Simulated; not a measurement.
# Be (P6_3/mmc, 2 atoms in the cell): free strain along b against strain, fitted and tested on a withheld row

System: Be (P6_3/mmc, 2 atoms in the cell), 2 Be in the cell. From the study “Be (P6_3/mmc, 2 atoms in the cell): modes against uniaxial strain along c”.

Method: DFT PBEsol, scalar-relativistic, plane waves, PAW; PAW set soft_1. Settings shared by all rows: cutoff 420 eV. The PAW files were made for PBE; the program adapts parts of them to the functional of the run, but their partial waves stay those of PBE, an approximation that was not tested in this session. Only the zone centre was solved, so an instability at another wavevector cannot show here.

Stress is positive in compression; energies are extrapolated to zero smearing, and E0 is that at rest; the edges not held and the atoms are relaxed in each cell; all runs use 24×24×12 k points and Methfessel-Paxton smearing of 0.2 eV.

Computed values, one withheld:

| strain (%) | free strain along b (%) |
| --- | --- |
| -4 | 0.2818 |
| -3 | 0.1806 |
| -2 | 0.1047 |
| -1 | 0.0471 |
| 0 | 0.0000 |
| 1 | ? |
| 2 | -0.0535 |
| 3 | -0.0751 |
| 4 | -0.0901 |

Q: Fit the rows given and predict the free strain along b at strain = 1 %.

**Law.** A free edge answers a strain in proportion at first, so a cubic holds the ratio and its change. In symbols, y = c0 + c1 x + c2 x² + c3 x³, both in %, with free strain along b in %.

**Fit.** Least squares on 8 rows gives c0 = 0.0013964, c1 = -0.037616, c2 = 0.0058671 and c3 = -5.5391e-4.

| strain (%) | computed | fit | computed − fit |
| --- | --- | --- | --- |
| -4 | 0.2818 | 0.28118 | 0.00062 |
| -3 | 0.1806 | 0.18200 | -0.00140 |
| -2 | 0.1047 | 0.10453 | 0.00017 |
| -1 | 0.0471 | 0.04543 | 0.00167 |
| 0 | 0.0000 | 0.00140 | -0.00140 |
| 2 | -0.0535 | -0.05480 | 0.00130 |
| 3 | -0.0751 | -0.07360 | -0.00150 |
| 4 | -0.0901 | -0.09064 | 0.00054 |

At zero strain the ratio is −c1 = 0.0376, the Poisson ratio for this pair of directions.

**Prediction.** At strain = 1 % the law predicts -0.03091 %. The computed value is -0.0298 %, 0.00111 above the prediction. The row lies between fitted rows, so this is an interpolation. The miss is about equal to the rms residual of the fit, 0.00119.

Measured cost of this study's runs, whether or not they are used above (PBEsol, Be, 2 atoms, cutoff 420 eV), all on 4 threads of Arm Neoverse V1, shared host:

| run | k-mesh | runs | wall time |
| --- | --- | --- | --- |
| cell relaxation | 21×21×12 | 1 | 4.5 s |
| cell relaxation | 24×24×12 | 9 | 3.8 to 9.7 s each |
| DFPT phonons | 24×24×12 | 9 | 5.9 to 7 s each |

[Hosts, paths, dates, database ids (printed as entryN), source tags and the programs' standing remarks are cut or masked in the printed files.]
